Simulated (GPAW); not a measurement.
An input for GPAW 26.7.0 (WS2 (Tungstenite)):

```python
import json
import numpy as np
from gpaw.mpi import world
from gpaw import GPAW

calc = GPAW('gs.gpw').fixed_density(kpts={'size': (8, 8, 8), 'gamma': True},
    nbands=81,
    convergence={'bands': 70},
    txt='nscf.txt')
calc.write('full.gpw', mode='all')
res = {}
kpts = calc.get_ibz_k_points()
res['kpts'] = kpts
res['eigenvalues'] = [calc.get_eigenvalues(kpt=k) for k in range(len(kpts))]
res['n_electrons'] = calc.get_number_of_electrons()

if world.rank == 0:
    with open('result.json', 'w') as f:
        json.dump(res, f, default=lambda x: x.tolist())
```

```sh
mpirun -n 4 gpaw python run.py
```

The stored states that it reads are on a 8×8×8 mesh. The structure is trigonal, space group R3m (No. 160). Conventional cell: a = 3.158 Å, b = 3.158 Å, c = 18.490 Å, α = 90.00°, β = 90.00°, γ = 120.00°. Nearest to W lie 6 S at 2.39 to 2.42 Å. Nearest to S lie 3 W at 2.39 Å. Nearest to S lie 3 W at 2.42 Å. Farther neighbours and most contacts between anions are not listed.

Q: How long will it take on 4 MPI ranks of Arm Neoverse V2, shared host, and how much memory?

It took 56 s; on shared hardware allow 28 s to 1.9 min. Peak host memory was 0.96 GiB.

[Paths, hosts, dates, memory and timing lines, banners, echoed tables and standing remarks are left out of the program output.]

[Logs are printed without paths, hosts, clocks, repeated set-up lines and the standing remarks that a program may print on its own settings, such as how far it seeks lower states.]

[Runs of the session that timed out or met a known fault of the program may be left out.]

[Hosts, paths, dates, database ids (printed as entryN), source tags and the programs' standing remarks are cut or masked in the printed files.]
